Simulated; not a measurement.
# La3InN (Pm-3m): vibrational entropy S against temperature, fitted and tested on a withheld row

System: La3InN (Pm-3m), 3 La, 1 In and 1 N in the cell. Cell as run: a = 5.065, b = 5.065, c = 5.065 Å, angles 90.0, 90.0, 90.0°, 5 atoms. From the study “La3InN (Pm-3m): from the cell to its phonons”.

Method: DFT PBEsol, scalar-relativistic, plane waves, PAW; PAW set soft_1. Settings shared by all rows: cutoff 420 eV, 8×8×8 k-mesh, 2×2×2 q-mesh, Methfessel-Paxton occupations, smearing width 0.2 eV, PAW set soft 1. The program's warnings: eigensolver not converged. The phonon runs are without spin polarisation, although the cell has an odd electron count. Spin-orbit coupling is left out, which can matter for the heavy elements here. A phonon run warned that its eigensolver left some bands unconverged in a pass. These are harmonic frequencies at zero temperature: anharmonic shifts, linewidths and thermal expansion are left out.

Harmonic thermodynamic functions per atom, from the density of states. Interpolated from a 2×2×2 q mesh.

Results; the value marked ? is withheld:

```csv
temperature (K),vibrational entropy S (J/mol-atom/K)
0,0.00
50,6.94
100,17.54
200,31.84
300,41.23
400,48.14
500,53.58
600,?
700,61.85
800,65.16
900,68.08
1000,70.69
```

**Question.** Fit the rows given and predict the vibrational entropy S at temperature = 600 K.

**Law.** At high temperature the harmonic entropy is S = 3R [ln(T/θ₀) + 1] + b/T², with kθ₀ the geometric mean of ħω, so S − 3R ln T is a straight line in 1/T² (3R = 24.943 J/(mol K), T in K). Only rows from 300 K up are used. In symbols, S − 3R ln T = c0 + c1 (10⁴/T²), with vibrational entropy S in J/mol-atom/K.

**Fit.** Least squares on 7 rows: the means are 0.0388556 for 10⁴/T² and -101.446 for S − 3R ln T; the sums about the means are Sxx = 0.00819644 and Sxy = 0.0463386. So c1 = Sxy/Sxx = 5.6535 and c0 = -101.446 − c1 × 0.0388556 = -101.666.

```csv
temperature (K),10⁴/T²,S − 3R ln T,computed,fit,computed − fit
300,0.11111,-101.0417,41.23,41.234,-0.004
400,0.0625,-101.3075,48.14,48.135,0.005
500,0.04,-101.4335,53.58,53.574,0.006
700,0.020408,-101.5562,61.85,61.856,-0.006
800,0.015625,-101.5769,65.16,65.159,0.001
900,0.012346,-101.5949,68.08,68.079,0.001
1000,0.01,-101.6129,70.69,70.693,-0.003
```

The intercept is 3R (1 − ln θ₀), so θ₀ = exp(1 − c0/3R) = 160 K, or 111 cm⁻¹.

**Prediction.** At temperature = 600 K, 10⁴/T² = 0.027778, the fit gives S − 3R ln T = -101.5090, so the law predicts 58.052 J/mol-atom/K. The computed value is 58.05 J/mol-atom/K, within one unit of its last digit of the prediction. The row lies between fitted rows, so this is an interpolation.

The run (DFPT phonons, PBEsol, La3InN, 5 atoms, k-mesh 8×8×8, cutoff 420 eV, q-mesh 2×2×2) took 4.4 min on 4 threads of Intel Xeon Platinum 8581C at 2.10GHz (Emerald Rapids), shared host.

[Logs are printed without paths, hosts, clocks, repeated set-up lines and the standing remarks that a program may print on its own settings, such as how far it seeks lower states.]

[Hosts, paths, dates, database ids (printed as entryN), source tags and the programs' standing remarks are cut or masked in the printed files.]
